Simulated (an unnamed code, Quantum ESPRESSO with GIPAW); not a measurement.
# Li16O6S2: NMR lines of the sites in substituted Li2O

The structure was built from a prototype and need not be the compound's stable phase.

Which local units give which NMR lines? A small periodic model is made and every site computed. The system is Li16O6S2, made from Li2O: 2 of 8 O replaced by S at random.

### 1. Relaxation by DFT

NMR parameters follow bond lengths and angles closely, so the start is relaxed by DFT first. Cell and atoms are free.

This step: DFT, PBEsol, plane-wave PAW, default files, scalar-relativistic, relaxation (unnamed code).

Contents of input.yaml:

```yaml
crystal:
  lattice:
    - [3.703771, 2.138373, 5.43029]
    - [-3.703771, 2.138373, 5.43029]
    - [0.0, -4.276747, 5.43029]
  atoms:
    - { symbol: Li, position: [0.373851, 0.379237, 0.372836] }
    - { symbol: Li, position: [0.380605, 0.376199, 0.872251] }
    - { symbol: Li, position: [0.378329, 0.880175, 0.372361] }
    - { symbol: Li, position: [0.372762, 0.871302, 0.882145] }
    - { symbol: Li, position: [0.871597, 0.382134, 0.371339] }
    - { symbol: Li, position: [0.872287, 0.379679, 0.87718] }
    - { symbol: Li, position: [0.879985, 0.875974, 0.373582] }
    - { symbol: Li, position: [0.87278, 0.876045, 0.874737] }
    - { symbol: Li, position: [0.13118, 0.12496, 0.123873] }
    - { symbol: Li, position: [0.129235, 0.127217, 0.620528] }
    - { symbol: Li, position: [0.116728, 0.631457, 0.129415] }
    - { symbol: Li, position: [0.12585, 0.624817, 0.635536] }
    - { symbol: Li, position: [0.620558, 0.130588, 0.121558] }
    - { symbol: Li, position: [0.634864, 0.122673, 0.623596] }
    - { symbol: Li, position: [0.627508, 0.626853, 0.121437] }
    - { symbol: Li, position: [0.626849, 0.619332, 0.629581] }
    - { symbol: O, position: [0.994605, 0.005068, 0.001378] }
    - { symbol: O, position: [0.996769, 0.500034, 0.000168] }
    - { symbol: O, position: [0.995091, 0.501756, 0.506597] }
    - { symbol: O, position: [0.491352, 0.010281, 0.003163] }
    - { symbol: O, position: [0.504651, 0.996402, 0.498943] }
    - { symbol: O, position: [0.49855, 0.503415, 0.998412] }
    - { symbol: S, position: [0.996962, 0.004655, 0.500349] }
    - { symbol: S, position: [0.502011, 0.495442, 0.506121] }
kpoints:
  mp_grid: { grid: [2, 2, 2] }
scf:
  occupations: { method: fermi_dirac, width: 0.05 }
hamiltonian:
  xc: pbesol
output:
  forces: true
  stress: true
relax:
  f_tol: 0.03
  max_steps: 100
  escape_saddle: false
  cell: { stress_tol: 0.3, fix: [] }
```

Command:

```
dft run input.yaml --threads 4 --pin off --max-ram 8192MiB --backend cpu --events-out ev --progress --plain --runs-dir out
```

Numbers of over 12 decimals in the logs are rounded to 6 here.

The log of the run:

```text
Engine: dft, x86_64-unknown-linux-gnu
Pseudopotentials: kind: paw
Pseudopotential: Li, paw, valence charge 3, recommended cutoff 420 eV (normal), Li.paw
Pseudopotential: O, paw, valence charge 6, recommended cutoff 420 eV (normal), O.paw
Pseudopotential: S, paw, valence charge 6, recommended cutoff 420 eV (normal), S.paw
Functional definition: PBEsol
  exchange = pbesol_x
  correlation = pbesol_c
Crystal: 24 atoms, lattice volume = 258.049 Å³
Basis set: ecut = 420 eV, 5035 PW (Γ), exchange–correlation on 96×96×96 points (8 copies of the dense FFT grid, shifted against one another)
Bands: 72, of which v1, the nominal top of the filled ones, is band 48 counted from 1 (47 counted from 0)
Symmetry: 1 space group operations
Space group: P1 (ITA 1), of the structure as read, at distance tolerance 6.4e-5 Å
k-points: 8
Non-local potential: Li, projectors of the file, l = 0: 3, l = 1: 2, l = 2: 1
Non-local potential: O, projectors of the file, l = 0: 2, l = 1: 2, l = 2: 1
Non-local potential: S, projectors of the file, l = 0: 2, l = 1: 2, l = 2: 2
PAW form: soft (Blöchl's): semilocal exchange-correlation on the pseudo side does not see the compensation charge
PAW frozen core: O, regenerated for the run's functional, and the local potential with it (the file was generated under x = pbe(κ = 0.804, μ = 0.219515), c = pbe(β = 0.066725))
PAW frozen core: S, regenerated for the run's functional, and the local potential with it (the file was generated under x = pbe(κ = 0.804, μ = 0.219515), c = pbe(β = 0.066725))
PAW one-centre angular grid: Li, 110 points (default); XC on 64 Gauss nodes
PAW one-centre angular grid: O, 110 points (default); XC on 64 Gauss nodes
PAW one-centre angular grid: S, 110 points (default); XC on 64 Gauss nodes
Initial density: superposition of atomic densities (neutral atoms: chi_scale 0, normalization atom), corrected by the library's trained network
Initial wavefunctions: pseudopotential atomic-orbital guess
Functional: x = pbesol(κ = 0.804, μ = 0.123457), c = pbesol(β = 0.046)
SCF iter   1: F=—  HF=-8404.158233 eV  |F-HF|=—  |Δ(HF+E_count)|=         —  Δρ=1.05e-2  dr2=2.57e-1  ethr=1.77e-3  ⟨swp⟩=7.0  Hψ=2775  notcnv=0  defer=66
preconditioner: auto → Resta (q_TF=auto, 2.314 Å⁻¹)  ε∞=3.3  [insulator: Δε(μ)=3.017 eV  Ē_g=12.282 eV  σ=0.050 eV  W_gap=1.00  n_scr=56 (ndim 8)  ℏωp=18.5 eV  f_vac=0.000  D(μ)=0.00/eV (n_scr^D=0)  ε∞_Penn≈3.3]
SCF iter   2: F=—  HF=-8404.092199 eV  |F-HF|=—  |Δ(HF+E_count)|=   6.60e-2  Δρ=3.09e-3  dr2=2.76e-2  ethr=2.68e-4  ⟨swp⟩=2.6  Hψ=914  notcnv=0  defer=128
SCF iter   3: F=—  HF=-8404.085603 eV  |F-HF|=—  |Δ(HF+E_count)|=   6.60e-3  Δρ=6.19e-4  dr2=8.21e-4  ethr=2.88e-5  ⟨swp⟩=2.0  Hψ=601  notcnv=0  defer=132
SCF iter   4: F=—  HF=-8404.085563 eV  |F-HF|=—  |Δ(HF+E_count)|=   4.00e-5  Δρ=1.14e-4  dr2=5.67e-5  ethr=8.55e-7  ⟨swp⟩=2.0  Hψ=643  notcnv=0  defer=132
SCF iter   5: F=—  HF=-8404.085476 eV  |F-HF|=—  |Δ(HF+E_count)|=   8.68e-5  Δρ=2.92e-5  dr2=2.54e-6  ethr=5.91e-8  ⟨swp⟩=2.0  Hψ=665  notcnv=0  defer=132
SCF iter   6: F=—  HF=-8404.085477 eV  |F-HF|=—  |Δ(HF+E_count)|=   5.68e-7  Δρ=8.40e-6  dr2=2.34e-7  ethr=2.64e-9  ⟨swp⟩=2.0  Hψ=663  notcnv=0  defer=132
SCF iter   7: F=-8404.085477 eV  HF=-8404.085477 eV  |F-HF|=6.52e-9  |Δ(HF+E_count)|=   1.19e-9  Δρ=2.23e-6  dr2=1.36e-8  ethr=1.04e-10  ⟨swp⟩=4.0  Hψ=1556  notcnv=0
SCF 1 converged in 7 iterations: F = -8404.085477 eV  dr2 = 1.36e-8
[... from here on, the SCF cycles and remarks between the steps are left out, and one step in 2 is shown ...]
relax step   1: F+E_penalty+E_count = -8404.08547693 eV  Δ(F+E_penalty+E_count) = +0.000e0 eV  max|allowed force component| = 2.426e0 eV/Å  Δτ_max = 0.0000 Å  P = -2.436 GPa  Ω = 258.049 Å³  (7 SCF iters, dr2 threshold 1.00e-7 eV, accepted)
[...]
basis re-selected at this cell: Δ(F+E_penalty+E_count) = +1.811e-3 eV, ΔP = -0.012 GPa vs the last step (what re-selecting the basis moved, of the pressure what is left beyond the Pulay correction that the steps carried, after the strain that the cell walked since its last selection, with what the two solves' SCF thresholds leave and, on support functions, any second-order correction that the steps lacked; it is no m [...]
SCF converged after 7 iterations
Free energy (F): -8407.069497 eV
Harris-Foulkes:  -8407.069497 eV  (|F-HF|=3.64e-12)
Internal energy: -8407.069497 eV  (E = F + TS)
E sigma→0 (E₀):  -8407.069497 eV
Fermi energy:    5.611298 eV
--- Per-component energies (eV) ---
  E_band       = -1371.839421
  E_kinetic    = 1636.378834
  E_local      = -4302.231172  (includes V_loc(G=0)·N_el)
  E_nonlocal   = -181.113136
  E_hartree    = 1431.120643
  E_xc         = -814.442437
  E_vxc        = -976.347988  (∫ρ·V_xc dr)
  E_paw        = -2396.168069  (= ΣΔE_a)
  E_vpaw       = -410.781970  (= ΣTr[D̂ρ^β])
  E_aug_tail   = 0.014729  (compensation charges beyond the density's cutoff)
  E_ewald      = -3780.964516
  E_core_change = 0.335626  (= ΣΔE_core)
  E_smearing   = -0.000000  (= −TS)
  E_closure    = 0.000000  (closes the sum)
  Σ components = -8407.069497   (vs F -8407.069497, Δ=0.00e0)
--- Forces (eV/Å), atoms counted from 1 ---
  atom   1  Li     0.00001459     0.00007957     0.00004523
  atom   2  Li    -0.00068654    -0.00192691     0.00119670
  atom   3  Li    -0.00033439     0.00206325    -0.00092780
  atom   4  Li     0.00021157    -0.00292944    -0.00194132
  atom   5  Li    -0.00049345     0.00103547     0.00073351
  atom   6  Li     0.00078778    -0.00279976    -0.00107911
  atom   7  Li    -0.00009239     0.00162444    -0.00155779
  atom   8  Li     0.00020465    -0.00080236    -0.00103062
  atom   9  Li     0.00036156     0.00228669    -0.00100335
  atom  10  Li    -0.00037330    -0.00034813     0.00022266
  atom  11  Li    -0.00059151     0.00269225     0.00188610
  atom  12  Li     0.00032527    -0.00189982     0.00058220
  atom  13  Li    -0.00081398     0.00323861     0.00104427
  atom  14  Li     0.00049173    -0.00103048    -0.00067809
[...]
atom  20  O     -0.00108571     0.00131881     0.00031880
  atom  21  O      0.00220065    -0.00060790    -0.00152890
  atom  22  O     -0.00004410    -0.00104698     0.00104302
  atom  23  S      0.00070241     0.00169237    -0.00217016
  atom  24  S     -0.00063516    -0.00150787     0.00224644
  max |Σ_I F_I| component: 5.11e-7 eV/Å
--- Stress (GPa, compression-positive) ---
       -0.038640       0.001518       0.000933
        0.001517      -0.027617       0.019482
        0.000934       0.019471       0.006620
  P = ⅓ Tr σ = -0.0199 GPa (-0.199 kbar)
--- Relaxed structure (15 steps of the walk, 14 accepted, 2 SCFs on fresh bases) ---
  F+E_penalty+E_count = -8407.06949728 eV   max|allowed force component| = 3.239e-3 eV/Å   (the final SCF, on the basis selected at the relaxed cell)
  cell:  # Å, volume = 233.7557 Å³
    - [3.409840, 2.165403, 5.675831]
    - [-3.430367, 2.177952, 5.684890]
    - [0.000603741, -3.909757, 5.509615]
  atoms:
    - { symbol: Li, position: [0.395424, 0.322292, 0.355618] }
    - { symbol: Li, position: [0.309008, 0.404374, 0.942533] }
    - { symbol: Li, position: [0.414100, 0.917531, 0.347074] }
    - { symbol: Li, position: [0.316502, 0.811278, 0.796549] }
    - { symbol: Li, position: [0.914259, 0.417518, 0.324327] }
    - { symbol: Li, position: [0.816356, 0.311317, 1.078965] }
    - { symbol: Li, position: [0.808779, 0.904366, 0.347251] }
    - { symbol: Li, position: [0.895626, 0.822246, 0.929647] }
    - { symbol: Li, position: [0.190643, 0.099336, 0.058778] }
    - { symbol: Li, position: [0.104061, 0.181567, 0.645826] }
    - { symbol: Li, position: [0.183130, 0.692520, 0.204764] }
    - { symbol: Li, position: [0.085456, 0.586344, 0.654301] }
    - { symbol: Li, position: [0.683171, 0.192336, -0.076976] }
    - { symbol: Li, position: [0.585354, 0.086417, 0.677006] }
    - { symbol: Li, position: [0.604021, 0.681624, 0.071619] }
    - { symbol: Li, position: [0.690836, 0.599128, 0.654362] }
    - { symbol: O, position: [0.999761, 0.00188233, -0.00462111] }
    - { symbol: O, position: [0.982659, 0.493385, -0.00669674] }
    - { symbol: O, position: [1.017039, 0.510440, 0.467598] }
    - { symbol: O, position: [0.516899, 0.010515, 0.00804632] }
    - { symbol: O, position: [0.482482, 0.993480, 0.533791] }
    - { symbol: O, position: [0.499829, 0.501878, 1.006047984724] }
    - { symbol: S, position: [0.999726, 0.00194823, 0.488531] }
    - { symbol: S, position: [0.499840, 0.501971, 0.512746] }
```

It took 24 s on 4 threads of Intel Xeon Platinum 8488C (Sapphire Rapids), shared host; peak memory 0.87 GiB.

Step by step:

| step | energy less that of the first step (eV) | largest force component (eV/Å) | pressure (GPa) | volume (Å³) |
| --- | --- | --- | --- | --- |
| 1 | 0.0000 | 2.4265 | -2.44 | 258.05 |
| 2 | -2.1225 | 1.0670 | -1.57 | 243.94 |
| 3 | -2.7268 | 0.0868 | -0.51 | 234.51 |
| 4 | -2.7420 | 0.0307 | -0.08 | 233.07 |
| 5 | -2.7684 | 0.1011 | 0.26 | 232.90 |
| 6 | -2.8727 | 0.0931 | 0.05 | 236.30 |
| 7 | -2.8929 | 0.2669 | 0.48 | 239.22 |
| 8 | -2.9471 | 0.0323 | -0.01 | 239.74 |
| 9 | -2.9605 | 0.0235 | 0.02 | 239.18 |
| 10 | -2.9653 | 0.0859 | -0.21 | 238.38 |
| 11 | -2.9737 | 0.0628 | -0.22 | 237.81 |
| 12 | -2.9916 | 0.0108 | 0.04 | 235.03 |
| 13 | -2.9641 | 0.1465 | -0.16 | 232.85 |
| 14 | -2.9925 | 0.0245 | -0.05 | 234.89 |
| 15* | -2.9810 | 0.0249 | -0.17 | 234.89 |
| 16 | -2.9858 | 0.0032 | -0.01 | 233.76 |
| 17* | -2.9840 | 0.0032 | -0.02 | 233.76 |

Relaxation steps marked * repeat the geometry before them on a plane-wave basis chosen anew for their cell, so energy and pressure can jump there. Relaxation step 13 was tried and not accepted.

| cell as run | before | after | change |
| --- | --- | --- | --- |
| a (Å) | 6.912 | 6.966 | +0.8 % |
| b (Å) | 6.912 | 6.988 | +1.1 % |
| c (Å) | 6.912 | 6.756 | -2.3 % |
| α (°) | 64.80 | 61.12 | -5.7 % |
| β (°) | 64.80 | 61.01 | -5.8 % |
| γ (°) | 64.80 | 58.71 | -9.4 % |
| volume (Å³/atom) | 10.75 | 9.74 | -9.4 % |

The atoms that moved most (Å, as changes of fractional coordinates times the final cell):

| atom | dx | dy | dz | length |
| --- | --- | --- | --- | --- |
| Li11 | 0.017 | -0.018 | 1.139 | 1.139 |
| Li4 | 0.014 | 0.082 | -1.132 | 1.135 |
| Li6 | 0.044 | -1.059 | 0.406 | 1.135 |
| Li13 | 0.002 | 1.046 | -0.387 | 1.116 |
| Li2 | -0.341 | -0.368 | 0.141 | 0.521 |
| Li7 | -0.340 | 0.011 | -0.388 | 0.516 |
| Li16 | 0.288 | -0.002 | 0.385 | 0.480 |
| Li9 | 0.291 | 0.327 | -0.167 | 0.469 |

The relaxed structure:

```cif
data_structure
_symmetry_space_group_name_H-M 'P 1'
_symmetry_Int_Tables_number 1
_cell_length_a 6.9664
_cell_length_b 6.9878
_cell_length_c 6.7559
_cell_angle_alpha 61.115
_cell_angle_beta 61.014
_cell_angle_gamma 58.706
_cell_volume 233.76
loop_
_atom_site_label
_atom_site_type_symbol
_atom_site_fract_x
_atom_site_fract_y
_atom_site_fract_z
_atom_site_occupancy
Li1 Li 0.39542 0.32229 0.35562 1
Li2 Li 0.30901 0.40437 0.94253 1
Li3 Li 0.41410 0.91753 0.34707 1
Li4 Li 0.31650 0.81128 0.79655 1
Li5 Li 0.91426 0.41752 0.32433 1
Li6 Li 0.81636 0.31132 0.07897 1
Li7 Li 0.80878 0.90437 0.34725 1
Li8 Li 0.89563 0.82225 0.92965 1
Li9 Li 0.19064 0.09934 0.05878 1
Li10 Li 0.10406 0.18157 0.64583 1
Li11 Li 0.18313 0.69252 0.20476 1
Li12 Li 0.08546 0.58634 0.65430 1
Li13 Li 0.68317 0.19234 0.92302 1
Li14 Li 0.58535 0.08642 0.67701 1
Li15 Li 0.60402 0.68162 0.07162 1
Li16 Li 0.69084 0.59913 0.65436 1
O17 O 0.99976 0.00188 0.99538 1
O18 O 0.98266 0.49339 0.99330 1
O19 O 0.01704 0.51044 0.46760 1
O20 O 0.51690 0.01052 0.00805 1
O21 O 0.48248 0.99348 0.53379 1
O22 O 0.49983 0.50188 0.00605 1
S23 S 0.99973 0.00195 0.48853 1
S24 S 0.49984 0.50197 0.51275 1
```

### 2. Field gradients

Nuclei with spin above ½ feel the field gradient, which sets the width and offset of their lines. It is a ground-state property, so one SCF run gives it.

This step: DFT, PBEsol, plane waves, default PAW files, scalar-relativistic, field gradients, on the relaxed atoms.

Contents of input.yaml:

```yaml
crystal:
  lattice:
    - [3.40983985, 2.1654031, 5.67583096]
    - [-3.43036713, 2.17795168, 5.6848903]
    - [0.00060374, -3.90975703, 5.50961544]
  atoms:
    - { symbol: Li, position: [0.39542394, 0.32229155, 0.35561775] }
    - { symbol: Li, position: [0.3090078, 0.40437377, 0.94253307] }
[... 16 atom lines left out ...]
    - { symbol: O, position: [1.01703858, 0.51043967, 0.46759841] }
    - { symbol: O, position: [0.51689874, 0.01051516, 0.00804632] }
    - { symbol: O, position: [0.48248181, 0.99347951, 0.53379104] }
    - { symbol: O, position: [0.49982851, 0.50187825, 1.00604798] }
    - { symbol: S, position: [0.99972611, 0.00194823, 0.48853057] }
    - { symbol: S, position: [0.49983972, 0.50197072, 0.51274569] }
kpoints:
  mp_grid: { grid: [3, 3, 3] }
scf:
  occupations: { method: fixed }
hamiltonian:
  xc: pbesol
  pseudopotentials: { kind: paw, frozen_core: stored }
output:
  forces: true
  stress: true
  efg: { quadrupole_moments_barn: { Li: -0.0401, O: -0.02558, S: -0.0694 } }
```

Command:

```
dft run input.yaml --threads 2 --pin off --max-ram 5120MiB --backend cpu --events-out ev --progress --plain --runs-dir out
```

The log of the run:

```text
[... set-up, SCF cycles and energies left out ...]
--- PAW observables at the nuclei: V_zz in 10²¹ V/m², potentials from the cell's mean, atoms counted from 1 ---
  atom   1  Li V_zz =    -0.218963   η = 0.3622   by run symmetry: allowed   C_q = +0.2123 MHz
            electrostatic potential = -166.150478 V   contact ρ = none
  atom   2  Li V_zz =    -0.257950   η = 0.3803   by run symmetry: allowed   C_q = +0.2501 MHz
            electrostatic potential = -165.993264 V   contact ρ = none
  atom   3  Li V_zz =    -0.232099   η = 0.8684   by run symmetry: allowed   C_q = +0.2250 MHz
            electrostatic potential = -167.049034 V   contact ρ = none
  atom   4  Li V_zz =    +0.229122   η = 0.9649   by run symmetry: allowed   C_q = -0.2222 MHz
            electrostatic potential = -165.815205 V   contact ρ = none
  atom   5  Li V_zz =    -0.232349   η = 0.8689   by run symmetry: allowed   C_q = +0.2253 MHz
            electrostatic potential = -167.049423 V   contact ρ = none
  atom   6  Li V_zz =    +0.228456   η = 0.9638   by run symmetry: allowed   C_q = -0.2215 MHz
            electrostatic potential = -165.815337 V   contact ρ = none
  atom   7  Li V_zz =    -0.257877   η = 0.3807   by run symmetry: allowed   C_q = +0.2500 MHz
            electrostatic potential = -165.990552 V   contact ρ = none
  atom   8  Li V_zz =    -0.219780   η = 0.3642   by run symmetry: allowed   C_q = +0.2131 MHz
            electrostatic potential = -166.149757 V   contact ρ = none
  atom   9  Li V_zz =    -0.258633   η = 0.3812   by run symmetry: allowed   C_q = +0.2508 MHz
            electrostatic potential = -165.993002 V   contact ρ = none
  atom  10  Li V_zz =    -0.218872   η = 0.3620   by run symmetry: allowed   C_q = +0.2122 MHz
            electrostatic potential = -166.149560 V   contact ρ = none
  atom  11  Li V_zz =    +0.229198   η = 0.9610   by run symmetry: allowed   C_q = -0.2222 MHz
            electrostatic potential = -165.816104 V   contact ρ = none
  atom  12  Li V_zz =    -0.232204   η = 0.8693   by run symmetry: allowed   C_q = +0.2251 MHz
            electrostatic potential = -167.049255 V   contact ρ = none
  atom  13  Li V_zz =    +0.230465   η = 0.9530   by run symmetry: allowed   C_q = -0.2235 MHz
            electrostatic potential = -165.818590 V   contact ρ = none
  atom  14  Li V_zz =    -0.232194   η = 0.8701   by run symmetry: allowed   C_q = +0.2251 MHz
            electrostatic potential = -167.049704 V   contact ρ = none
  atom  15  Li V_zz =    -0.219626   η = 0.3630   by run symmetry: allowed   C_q = +0.2130 MHz
            electrostatic potential = -166.149426 V   contact ρ = none
  atom  16  Li V_zz =    -0.258935   η = 0.3860   by run symmetry: allowed   C_q = +0.2511 MHz
            electrostatic potential = -165.990077 V   contact ρ = none
  atom  17  O  V_zz =    +1.532227   η = 0.9351   by run symmetry: allowed   C_q = -0.9477 MHz
            electrostatic potential = -618.373396 V   contact ρ = none
  atom  18  O  V_zz =    -1.768105   η = 0.6905   by run symmetry: allowed   C_q = +1.0936 MHz
            electrostatic potential = -618.935330 V   contact ρ = none
  atom  19  O  V_zz =    -1.778456   η = 0.6868   by run symmetry: allowed   C_q = +1.1000 MHz
            electrostatic potential = -618.936158 V   contact ρ = none
  atom  20  O  V_zz =    -1.766577   η = 0.6919   by run symmetry: allowed   C_q = +1.0927 MHz
            electrostatic potential = -618.934950 V   contact ρ = none
  atom  21  O  V_zz =    -1.779204   η = 0.6839   by run symmetry: allowed   C_q = +1.1005 MHz
            electrostatic potential = -618.936305 V   contact ρ = none
  atom  22  O  V_zz =    +1.532920   η = 0.9343   by run symmetry: allowed   C_q = -0.9481 MHz
            electrostatic potential = -618.372870 V   contact ρ = none
  atom  23  S  V_zz =    -3.787851   η = 0.4202   by run symmetry: allowed   C_q = +6.3563 MHz
            electrostatic potential = -1630.760498 V   contact ρ = none
  atom  24  S  V_zz =    -3.788021   η = 0.4205   by run symmetry: allowed   C_q = +6.3566 MHz
            electrostatic potential = -1630.760496 V   contact ρ = none
```

Run time: 10 s. Hardware: 2 threads of Intel Xeon at 2.30GHz, shared host; peak memory 0.6 GiB; 16 s of CPU time.

The largest coupling is 6.4 MHz, on S24 (S bound to Li8).

(Part 1 of 2 ends here.)

[Banner, clock, file and message-heading lines were taken out of the pw.x and gipaw.x logs.]

[Logs are printed without paths, hosts, clocks, repeated set-up lines and the standing remarks that a program may print on its own settings, such as how far it seeks lower states.]

[Hosts, paths, dates, database ids (printed as entryN), source tags and the programs' standing remarks are cut or masked in the printed files.]

[Where a shifted k mesh is named, it is that of the shielding runs; field gradients and relaxations by the unnamed code can have run on the unshifted mesh.]

[This study's Quantum ESPRESSO runs used a patched development version (8.0dev).]
